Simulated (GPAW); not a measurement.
# BN (P6_3mc): the B K absorption edge, part 2 of 4

How does the B K edge of BN (P6_3mc) move when the bonds are compressed or stretched?

GPAW 26.7.0; X-ray absorption from dipole matrix elements to empty bands, plane-wave PAW LDA.

So far. Step 2 (The field without a hole): The mesh shows a gap of 5.11 eV, so the hole is first treated in a charged cell, without the excited electron.

The database entry behind the starting cell has ideal inner coordinates that were not refined, so it need not match the best structure at ambient conditions.

## (4) Spectrum with FCH, B atom 3

The holes are 4.9 Å apart. In GPAW the data set carries the hole's charge, so charge=0 means a charged cell and charge=-1 a neutral one. The excited electron is left out and a uniform background balances the charge. After the field has converged, empty bands are computed with the density fixed and the dipole matrix elements are summed.

The absorber has 3 N at 1.56 Å and 1 N at 1.57 Å (tetrahedral, site symmetry 3m).

The input, xas.py:

```python
import numpy as np
from ase import Atoms
from ase.parallel import parprint, paropen
from gpaw import GPAW, PW, FermiDirac, Mixer, MixerDif, setup_paths
from gpaw.test import gen
setup_paths.insert(0, '.')
gen('B', name='fch1s', xcname='LDA', corehole=(1, 0, 1), write_xml=True)
from gpaw.mpi import world
world.barrier()

atoms = Atoms('N8B8',
    cell=[[-1.268, -2.19624042, -4.199],
     [1.268, 2.19624042, -4.199],
     [5.072, 0, 0]],
    scaled_positions=[[0.22916667, 0.89583333, 0.83333333],
     [0.72916667, 0.39583333, 0.83333333],
     [0.22916667, 0.89583333, 0.33333333],
     [0.72916667, 0.39583333, 0.33333333],
     [0.64583333, 0.97916667, 0.16666667],
     [0.14583333, 0.47916667, 0.16666667],
     [0.64583333, 0.97916667, 0.66666667],
     [0.14583333, 0.47916667, 0.66666667],
     [0.41666667, 0.08333333, 0.83333333],
     [0.91666667, 0.58333333, 0.83333333],
     [0.41666667, 0.08333333, 0.33333333],
     [0.91666667, 0.58333333, 0.33333333],
     [0.83333333, 0.16666667, 0.16666667],
     [0.33333333, 0.66666667, 0.16666667],
     [0.83333333, 0.16666667, 0.66666667],
     [0.33333333, 0.66666667, 0.66666667]],
    pbc=True)
atoms.calc = calc = GPAW(legacy_gpaw=True, mode=PW(500, force_complex_dtype=True), xc='LDA', setups={8: 'fch1s'},
    kpts={'size': (5, 5, 5), 'gamma': True}, occupations=FermiDirac(0.02),
    charge=0, mixer=Mixer(0.1, 5, 50), maxiter=150,
    convergence={'density': 0.0001, 'eigenstates': 1e-6}, txt='scf.txt')
energy = atoms.get_potential_energy() + calc.get_reference_energy()
ef = calc.get_fermi_level()
out = dict(energy=energy, fermi=ef, forces=atoms.get_forces().tolist())
parprint(f'all-electron energy {energy:.4f} eV, Fermi level {ef:.4f} eV')
ev = np.array([[calc.get_eigenvalues(k, s) for k in range(len(calc.get_ibz_k_points()))] for s in range(calc.get_number_of_spins())])
out['homo'], out['lumo'], out['counts'] = ev[ev < ef].max(), ev[ev > ef].min(), sorted(set((ev < ef).sum((0, 2)).tolist()))
out['filled'] = (ev[:, 0] < ef).sum(1).tolist()

from ase.units import Ha
from gpaw.xas import dipole_matrix_elements
nb = int(calc.get_number_of_electrons() / 2) + 59
top, nb = nb, nb + 8 + nb // 12
nscf = calc.fixed_density(kpts={'size': (6, 6, 6), 'gamma': True}, nbands=nb,
    convergence={'bands': top, 'eigenstates': 5e-3}, maxiter=60, txt='nscf.txt')
cell = atoms.cell.array
ops = [cell.T @ U.T @ np.linalg.inv(cell.T) for U in nscf.wfs.kd.symmetry.op_scc]
filled = [32]  # bands filled in the ground state, by spin
E = np.arange(-6, 34, 0.1)
fwhm = np.interp(E, [4, 25], [0.9, 3.5])
Y, X, zero, highest = 0, 0, 1e9, 1e9
for spin in range(nscf.get_number_of_spins()):
    wfs = nscf.wfs
    mine = wfs.bd.get_slice()  # this rank's bands
    A = dipole_matrix_elements(wfs.setups[8])
    eps = np.zeros((wfs.kd.nibzkpts, nb))
    d = np.zeros((3, A.shape[1], wfs.kd.nibzkpts, nb), complex)
    for kpt in wfs.kpt_u:
        if kpt.s == spin and 8 in kpt.P_ani:
            eps[kpt.k, mine] = kpt.eps_n * Ha
            d[:, :, kpt.k, mine] = (kpt.weight * wfs.nspins / 2) ** 0.5 * np.inner(A, kpt.P_ani[8])
    world.sum(eps)
    world.sum(d)
    T = np.einsum('amkn,bmkn->abkn', d, d.conj()).real
    T = sum(np.einsum('ai,ijkn,bj->abkn', R, T, R) for R in ops) / len(ops)
    empty = np.ones_like(eps, bool) & (np.arange(nb) >= filled[spin])
    zero, highest = min(zero, eps[empty].min()), min(highest, eps[:, top - 1].min())
    lines = [(eps, T, empty)] if spin == 0 else lines + [(eps, T, empty)]
for eps, T, empty in lines:
    f = np.einsum('aakn->akn', T).reshape(3, -1)
    x = eps.ravel() - zero
    w = np.interp(x, E, fwhm) / 2.35482
    g = np.exp(-0.5 * ((E[:, None] - x) / w) ** 2) / (w * (2 * np.pi) ** 0.5)
    Y = Y + (f * empty.ravel()) @ g.T
    X = X + (f * ~empty.ravel()) @ g.T
out.update(E=E.round(2).tolist(), xas=Y.tolist(), xes=X.tolist(), zero=zero, valid=highest - zero, nk=len(eps), nb=nb)
for i in range(0, len(E), 10):
    parprint(f'{E[i]:7.2f}', *(f'{v:10.3e}' for v in Y[:, i]))
import json
with paropen('out.json', 'w') as f:
    json.dump(out, f)
```

Run with:

```bash
$ OMP_NUM_THREADS=1 mpirun -n 4 gpaw python xas.py
```

Numbers of over 12 decimals in the logs are rounded to 6 here.

The program printed:

```text
Input parameters:
  convergence: {density: 0.0001,
                eigenstates: 1e-06}
  kpts: {gamma: True,
         size: (5, 5, 5)}
  maxiter: 150
  mixer: {backend: pulay,
          beta: 0.1,
          method: separate,
          nmaxold: 5,
          weight: 50}
  mode: {ecut: 500.0,
         force_complex_dtype: True,
         name: pw}
  occupations: {fixmagmom: False,
                name: fermi-dirac,
                width: 0.02}
  setups: {8: fch1s}

Initialize ...

[... PAW data sets ...]

Reference energy: -16863.055914  # eV

Spin-paired calculation

[... convergence settings ...]
Symmetries present (total): 1
  [... symmetry matrices ...]

125 k-points: 5 x 5 x 5 Monkhorst-Pack grid
63 k-points in the irreducible part of the Brillouin zone
       k-points in crystal coordinates                weights
   0:     0.00000000    0.00000000    0.00000000          1/125
   1:     0.00000000    0.00000000    0.20000000          2/125
   2:     0.00000000    0.00000000    0.40000000          2/125
   3:     0.00000000    0.20000000   -0.40000000          2/125
   4:     0.00000000    0.20000000   -0.20000000          2/125
   5:     0.00000000    0.20000000    0.00000000          2/125
   6:     0.00000000    0.20000000    0.20000000          2/125
   7:     0.00000000    0.20000000    0.40000000          2/125
   8:     0.00000000    0.40000000   -0.40000000          2/125
   9:     0.00000000    0.40000000   -0.20000000          2/125
          ...
  62:     0.40000000    0.40000000    0.40000000          2/125

Wave functions: Plane wave expansion
  Cutoff energy: 500.000 eV
  Number of coefficients (min, max): 2361, 2392
  Pulay-stress correction: 0.000000 eV/Ang^3 (de/decut=0.000000)
  Using FFTW library
  Wavefunction extrapolation:
    Improved wavefunction reuse through dual PAW basis

Occupation numbers: Fermi-Dirac:
  width: 0.0200  # eV

Eigensolver
   Davidson(niter=2)

Densities:
  Coarse grid: 27*27*27 grid
  Fine grid: 54*54*54 grid
  Total Charge: 1.000000

Density mixing:
  Method: separate
  Backend: pulay
  Linear mixing parameter: 0.1
  old densities: 5
  Width of damping distribution: 1.1
  Damping of long wavelength oscillations: 50

[... Hamiltonian set-up ...]
Number of atoms: 16
Number of atomic orbitals: 64
Number of bands in calculation: 43
Number of valence electrons: 64
Bands to converge: occupied

... initialized

Initializing position-dependent things.

Density initialized from atomic densities
Creating initial wave functions:
  43 bands from LCAO basis set

           B     B

           B   N B   N
       B   N B   N

           B     B

Atomic positions and initial magnetic moments

Positions:
   0 N      5.072000    1.464160   -4.723875    ( 0.0000,  0.0000,  0.0000)
   1 N      3.804000   -0.732080   -4.723875    ( 0.0000,  0.0000,  0.0000)
   2 N      2.536000    1.464160   -4.723875    ( 0.0000,  0.0000,  0.0000)
   3 N      1.268000   -0.732080   -4.723875    ( 0.0000,  0.0000,  0.0000)
   4 N      1.268000    0.732080   -6.823375    ( 0.0000,  0.0000,  0.0000)
   5 N      1.268000    0.732080   -2.624375    ( 0.0000,  0.0000,  0.0000)
   6 N      3.804000    0.732080   -6.823375    ( 0.0000,  0.0000,  0.0000)
[...]
13 B      1.268000    0.732080   -4.199000    ( 0.0000,  0.0000,  0.0000)
  14 B      2.536000   -1.464160   -4.199000    ( 0.0000,  0.0000,  0.0000)
  15 B      3.804000    0.732080   -4.199000    ( 0.0000,  0.0000,  0.0000)

Unit cell:
           periodic     x           y           z      points  spacing
  1. axis:    yes   -1.268000   -2.196240   -4.199000    27     0.1442
  2. axis:    yes    1.268000    2.196240   -4.199000    27     0.1442
  3. axis:    yes    5.072000    0.000000    0.000000    27     0.1627

  Lengths:   4.905395   4.905395   5.072000
  Angles:   75.019462 104.980538  62.260033

Effective grid spacing dv^(1/3) = 0.1681

iter:   1  -180.837109
iter:   2  -178.519861   -1.26  -0.79
iter:   3  -174.667057   -0.55  -0.86
iter:   4  -174.352021   -2.08  -1.25
iter:   5  -174.289632   -2.19  -1.49
iter:   6  -174.282712   -2.53  -1.94
iter:   7  -174.272144c  -2.39  -2.06
iter:   8  -174.265731c  -4.66  -2.22
iter:   9  -174.257292c  -2.86  -2.30
iter:  10  -174.255804c  -4.33  -2.74
iter:  11  -174.255805c  -5.04  -3.40
iter:  12  -174.255770c  -5.62  -3.46
iter:  13  -174.255779c  -5.42  -3.59
iter:  14  -174.255751c  -5.96  -3.62
iter:  15  -174.255752c  -6.29c -4.19c

Converged after 15 iterations.

Dipole moment: (-0.724685, -1.705269, -9.191145) |e|*Ang

Energy contributions relative to reference atoms: (reference = -16863.055914)

Kinetic:        +79.144261
Potential:      -97.056125
External:        +0.000000
XC:            -155.832318
Entropy (-ST):   -0.000000
Local:           -0.511570
SIC:             +0.000000
--------------------------
Free energy:   -174.255752
Extrapolated:  -174.255752

Showing only first 2 kpts
 Kpt  Band  Eigenvalues  Occupancy
  0    30     10.20560    2.00000
  0    31     10.24210    2.00000
  0    32     15.28504    0.00000
  0    33     15.81832    0.00000

  1    30      9.67133    2.00000
  1    31      9.98941    2.00000
  1    32     15.70589    0.00000
[...]
Fermi level: 11.13549

Gap: 4.749 eV
Transition (v -> c):
  (s=0, k=0, n=31, [0.00, 0.00, 0.00]) -> (s=0, k=38, n=32, [0.40, -0.40, -0.40])
Direct/indirect transitions are different
Direct gap: 5.043 eV
Transition at: (s=0, k=0, n=31, [0.00, 0.00, 0.00])

Forces in eV/Ang:
  0 N    -0.04899    0.02831   -1.81302
  1 N    -0.03056    0.01767    0.16737
  2 N     0.09961    0.02045    0.06478
  3 N     0.03213   -0.09644    0.06470
  4 N    -1.43723    0.82973    0.55772
  5 N    -0.16432    0.09484   -0.25829
  6 N     1.41398    0.66077    0.35932
[...]
13 B     0.72296   -0.41743    0.08936
 14 B     0.11235    0.91734   -0.68322
 15 B    -0.73829   -0.55601   -0.68322
Scalar-relativistic atomic LDA calculation for B (Boron, Z=5)
Core hole in 1s state (1s occupation: 1.0)
300 radial gridpoints.
|------------------------------------------------|
|------------------------------------------------|
[... the atom generator's iteration count ...]

Energy contributions:
-------------------------
Kinetic:      +16.693400
XC:            -2.260601
Potential:    -31.255183
-------------------------
Total:        -16.822384

state      eigenvalue         ekin         rmax
-----------------------------------------------
1s^1.0 :    -8.526766    11.791826        0.204
2s^2.0 :    -0.864526     1.675176        1.279
2p^1.0 :    -0.653666     1.551222        1.105
-----------------------------------------------
(units: Bohr and Hartree)

Generating PAW setup
Kinetic energy of the core from tauc = 11.795725
Cutoffs:
rc(s)=1.200
rc(p)=1.200
rc(d)=1.200
rc(vbar)=1.080
rc(comp)=1.200
rc(nct)=1.200

Kinetic energy of the core states: 11.791826
Charge: 1.0
Core electrons: 1.0
Valence electrons: 3.0
Pseudo-core charge: 0.037612
Shape function alpha=6.944
Pseudo-electron charge 3.041132
state    eigenvalue         norm
--------------------------------
2s(2) :    -0.864526     1.030522
*s    :     0.135474
2p(1) :    -0.653666     0.942475
*p    :     0.346334
*d    :     0.000000
--------------------------------

Diagonalizing with gridspacing h=0.050

state   all-electron     PAW
-------------------------------
2s:      -0.864526    -0.865247
2p:      -0.653666    -0.654690
*d:                   -0.075592
*f:                   -0.015154
-------------------------------
all-electron energy -17037.3117 eV, Fermi level 11.1355 eV
[...]
31.00  6.880e-05  6.821e-05  6.347e-05
  32.00  8.334e-05  8.176e-05  7.436e-05
  33.00  1.053e-04  1.033e-04  9.053e-05
```

It took 2.6 min on 4 MPI ranks of Arm Neoverse V2, shared host; peak memory 0.53 GiB; 10 min of CPU time.

The B K spectrum, B atom 3, full core hole (charged cell) (energy from the lowest empty level; intensity scaled to a mean of 1 over the first 20 eV; polarised curves are means over the symmetry-equivalent atoms):

| E (eV) | isotropic | ε ⊥ c | ε ∥ c |
| --- | --- | --- | --- |
| -2.0 | 0.00 | 0.00 | 0.00 |
| -1.5 | 0.00 | 0.00 | 0.00 |
| -1.0 | 0.00 | 0.00 | 0.00 |
| -0.5 | 0.02 | 0.03 | 0.01 |
| 0.0 | 0.34 | 0.39 | 0.25 |
| 0.5 | 1.67 | 1.83 | 1.33 |
| 1.0 | 2.88 | 3.15 | 2.35 |
| 1.5 | 3.11 | 2.88 | 3.57 |
| 2.0 | 3.53 | 2.72 | 5.15 |
| 2.5 | 3.04 | 2.64 | 3.84 |
| 3.0 | 2.20 | 2.36 | 1.87 |
| 3.5 | 2.06 | 2.25 | 1.68 |
| 4.0 | 1.69 | 1.75 | 1.57 |
| 4.5 | 1.11 | 1.12 | 1.08 |
| 5.0 | 0.90 | 0.90 | 0.90 |
| 5.5 | 0.97 | 1.03 | 0.86 |
| 6.0 | 0.96 | 1.11 | 0.68 |
| 6.5 | 0.90 | 1.06 | 0.58 |
| 7.0 | 0.82 | 0.94 | 0.58 |
| 7.5 | 0.70 | 0.78 | 0.56 |
| 8.0 | 0.59 | 0.64 | 0.50 |
| 8.5 | 0.55 | 0.58 | 0.47 |
| 9.0 | 0.55 | 0.59 | 0.47 |
| 9.5 | 0.57 | 0.61 | 0.48 |
| 10.0 | 0.57 | 0.62 | 0.47 |
| 10.5 | 0.55 | 0.60 | 0.45 |
| 11.0 | 0.50 | 0.54 | 0.41 |
| 11.5 | 0.41 | 0.44 | 0.37 |
| 12.0 | 0.33 | 0.33 | 0.32 |
| 12.5 | 0.27 | 0.26 | 0.29 |
| 13.0 | 0.26 | 0.25 | 0.29 |
| 13.5 | 0.31 | 0.29 | 0.35 |
| 14.0 | 0.40 | 0.36 | 0.46 |
| 14.5 | 0.49 | 0.44 | 0.59 |
| 15.0 | 0.56 | 0.50 | 0.69 |
| 15.5 | 0.59 | 0.52 | 0.73 |
| 16.0 | 0.59 | 0.52 | 0.74 |
| 16.5 | 0.58 | 0.51 | 0.73 |
| 17.0 | 0.59 | 0.52 | 0.75 |
| 17.5 | 0.63 | 0.56 | 0.79 |
| 18.0 | 0.69 | 0.62 | 0.85 |
| 18.5 | 0.74 | 0.67 | 0.88 |
| 19.0 | 0.75 | 0.69 | 0.86 |
| 19.5 | 0.72 | 0.68 | 0.79 |
| 20.0 | 0.65 | 0.64 | 0.69 |
| 20.5 | 0.58 | 0.58 | 0.58 |
| 21.0 | 0.52 | 0.53 | 0.49 |
| 21.5 | 0.46 | 0.49 | 0.41 |
| 22.0 | 0.42 | 0.46 | 0.35 |

Main maxima below 21 eV (height): 2.1 eV (3.54), 5.7 eV (0.98) and 18.9 eV (0.75). A K edge sees empty p states; a tetrahedral site has σ* states alone, so there is no π* peak.

The hole costs E(hole) − E(ground) = 180.96 eV, and the lowest empty level of the hole cell on the spectrum's mesh lies at 14.84 eV, which puts the zero at 195.81 eV. One term is added: -5.56 eV, since the hole is spin-paired here and a spin-polarised one costs that much less in the free atom (computed apart). The photon energy is then 190.25 eV. The functional and the charged cell's background leave an error in such absolute values: in the free atom LDA prices this hole 2.2 eV below PBE (computed apart), and PBE is itself good to a few eV.

## (5) Reference energy of the supercell

The cell changes for the next run, so it gets a reference energy of its own.

The cell differs from the one that the last finished run ended in (a 4.905 → 4.805 Å, b 4.905 → 4.805 Å, c 5.072 → 4.968 Å).

The input, scf.py:

```python
import numpy as np
from ase import Atoms
from ase.parallel import parprint, paropen
from gpaw import GPAW, PW, FermiDirac, Mixer, MixerDif, setup_paths
from gpaw.test import gen
setup_paths.insert(0, '.')
gen('B', name='nch1s', xcname='LDA', corehole=(1, 0, 0), write_xml=True)
from gpaw.mpi import world
world.barrier()

atoms = Atoms('N8B8',
    cell=[[-1.24211519, -2.15140661, -4.11328207],
     [1.24211519, 2.15140661, -4.11328207],
     [4.96846074, 0, 0]],
    scaled_positions=[[0.22916667, 0.89583333, 0.83333333],
     [0.72916667, 0.39583333, 0.83333333],
     [0.22916667, 0.89583333, 0.33333333],
     [0.72916667, 0.39583333, 0.33333333],
     [0.64583333, 0.97916667, 0.16666667],
     [0.14583333, 0.47916667, 0.16666667],
     [0.64583333, 0.97916667, 0.66666667],
     [0.14583333, 0.47916667, 0.66666667],
     [0.41666667, 0.08333333, 0.83333333],
     [0.91666667, 0.58333333, 0.83333333],
     [0.41666667, 0.08333333, 0.33333333],
     [0.91666667, 0.58333333, 0.33333333],
     [0.83333333, 0.16666667, 0.16666667],
     [0.33333333, 0.66666667, 0.16666667],
     [0.83333333, 0.16666667, 0.66666667],
     [0.33333333, 0.66666667, 0.66666667]],
    pbc=True)
atoms.calc = calc = GPAW(legacy_gpaw=True, mode=PW(500, force_complex_dtype=True), xc='LDA', setups={8: 'nch1s'},
    kpts={'size': (5, 5, 5), 'gamma': True}, occupations=FermiDirac(0.02),
    charge=0, mixer=Mixer(0.1, 5, 50), maxiter=150,
    convergence={'density': 0.0001, 'eigenstates': 1e-6}, txt='scf.txt')
energy = atoms.get_potential_energy() + calc.get_reference_energy()
ef = calc.get_fermi_level()
out = dict(energy=energy, fermi=ef, forces=atoms.get_forces().tolist())
parprint(f'all-electron energy {energy:.4f} eV, Fermi level {ef:.4f} eV')
ev = np.array([[calc.get_eigenvalues(k, s) for k in range(len(calc.get_ibz_k_points()))] for s in range(calc.get_number_of_spins())])
out['homo'], out['lumo'], out['counts'] = ev[ev < ef].max(), ev[ev > ef].min(), sorted(set((ev < ef).sum((0, 2)).tolist()))
out['filled'] = (ev[:, 0] < ef).sum(1).tolist()
import json
with paropen('out.json', 'w') as f:
    json.dump(out, f)
```

Run with:

```bash
$ OMP_NUM_THREADS=1 mpirun -n 4 gpaw python scf.py
```

The program printed:

```text
Input parameters:
  convergence: {density: 0.0001,
                eigenstates: 1e-06}
  kpts: {gamma: True,
         size: (5, 5, 5)}
  maxiter: 150
  mixer: {backend: pulay,
          beta: 0.1,
          method: separate,
          nmaxold: 5,
          weight: 50}
  mode: {ecut: 500.0,
         force_complex_dtype: True,
         name: pw}
  occupations: {fixmagmom: False,
                name: fermi-dirac,
[...]
2s(2) :    -0.344821     1.005361
*s    :     0.655179
2p(1) :    -0.136481     0.982498
*p    :     0.863519
*d    :     0.000000
--------------------------------

Diagonalizing with gridspacing h=0.050

state   all-electron     PAW
-------------------------------
2s:      -0.344821    -0.345234
2p:      -0.136481    -0.136840
*d:                    0.041809
*f:                    0.072211
-------------------------------
all-electron energy -17217.9927 eV, Fermi level 12.6957 eV
[key lines of the parts left out:]
Converged after 12 iterations.
Dipole moment: (-0.767237, -1.328806, -9.532333) |e|*Ang
Free energy:   -150.082914
Fermi level: 12.69568
```

Wall time 38 s (4 MPI ranks); peak memory 0.28 GiB; 2.5 min of CPU time.

Reference energy: -17217.993 eV with the cores included.

## (6) Spectrum with FCH, B atom 3

Shorter bonds are expected to push antibonding states and scattering resonances up, and longer ones down; the cell is scaled to test that.

Changed against the first core-hole run: volume scale from 1 to 0.94.

Changes to xas.py since step 4:

```diff
@@ -11,5 +11,5 @@
 atoms = Atoms('N8B8',
-    cell=[[-1.268, -2.19624042, -4.199],
-     [1.268, 2.19624042, -4.199],
-     [5.072, 0, 0]],
+    cell=[[-1.24211519, -2.15140661, -4.11328207],
+     [1.24211519, 2.15140661, -4.11328207],
+     [4.96846074, 0, 0]],
     scaled_positions=[[0.22916667, 0.89583333, 0.83333333],
@@ -45,3 +45,3 @@
 from gpaw.xas import dipole_matrix_elements
-nb = int(calc.get_number_of_electrons() / 2) + 59
+nb = int(calc.get_number_of_electrons() / 2) + 55
 top, nb = nb, nb + 8 + nb // 12
```

Run with:

```bash
$ OMP_NUM_THREADS=1 mpirun -n 4 gpaw python xas.py
```

The program printed:

```text
Input parameters:
  convergence: {density: 0.0001,
                eigenstates: 1e-06}
  kpts: {gamma: True,
         size: (5, 5, 5)}
  maxiter: 150
  mixer: {backend: pulay,
          beta: 0.1,
          method: separate,
          nmaxold: 5,
          weight: 50}
  mode: {ecut: 500.0,
         force_complex_dtype: True,
         name: pw}
  occupations: {fixmagmom: False,
                name: fermi-dirac,
[...]
*p    :     0.346334
*d    :     0.000000
--------------------------------

Diagonalizing with gridspacing h=0.050

state   all-electron     PAW
-------------------------------
2s:      -0.864526    -0.865247
2p:      -0.653666    -0.654690
*d:                   -0.075592
*f:                   -0.015154
-------------------------------
all-electron energy -17038.1814 eV, Fermi level 12.2146 eV
[...]
32.00  5.945e-05  5.943e-05  5.368e-05
  33.00  5.795e-05  5.762e-05  5.200e-05
[key lines of the parts left out:]
Converged after 15 iterations.
Dipole moment: (-0.660957, -1.635906, -8.842390) |e|*Ang
Free energy:   -175.125439
Fermi level: 12.21462
```

The job ended after 2.1 min (4 MPI ranks; peak memory 0.5 GiB).

| E (eV) | first run | this run |
| --- | --- | --- |
| -2.0 | 0.00 | 0.00 |
| -1.0 | 0.00 | 0.00 |
| 0.0 | 0.34 | 0.12 |
| 1.0 | 2.88 | 2.03 |
| 2.0 | 3.53 | 3.12 |
| 3.0 | 2.20 | 2.65 |
| 4.0 | 1.69 | 2.14 |
| 5.0 | 0.90 | 1.05 |
| 6.0 | 0.96 | 0.98 |
| 7.0 | 0.82 | 0.96 |
| 8.0 | 0.59 | 0.77 |
| 9.0 | 0.55 | 0.57 |
| 10.0 | 0.57 | 0.55 |
| 11.0 | 0.50 | 0.57 |
| 12.0 | 0.33 | 0.51 |
| 13.0 | 0.26 | 0.37 |
| 14.0 | 0.40 | 0.32 |
| 15.0 | 0.56 | 0.44 |
| 16.0 | 0.59 | 0.57 |
| 17.0 | 0.59 | 0.58 |
| 18.0 | 0.69 | 0.60 |
| 19.0 | 0.75 | 0.70 |
| 20.0 | 0.65 | 0.76 |
| 21.0 | 0.52 | 0.68 |

Against the first run the r.m.s. difference is 21 %. A shift of +0.4 eV leaves 6 %. The highest intensity below 16 eV goes from 2.1 eV (3.54) to 2.4 eV (3.34).

The photon energy of the zero moves by -0.23 eV.

[end of part 2 of 4]

[Banner, clock and machine lines of the logs are left out without a mark of their own.]

[Logs are printed without paths, hosts, clocks, repeated set-up lines and the standing remarks that a program may print on its own settings, such as how far it seeks lower states.]

[Hosts, paths, dates, database ids (printed as entryN), source tags and the programs' standing remarks are cut or masked in the printed files.]

[Lists of maxima count a maximum above −3 eV only where it reaches 4 % of the highest in the window and stands out from its surroundings by 2 % of it (1.5 % where it reaches 55 %); shoulders and weaker maxima are passed over, and of the rest the first, up to two pre-edge ones and the few strongest are named.]
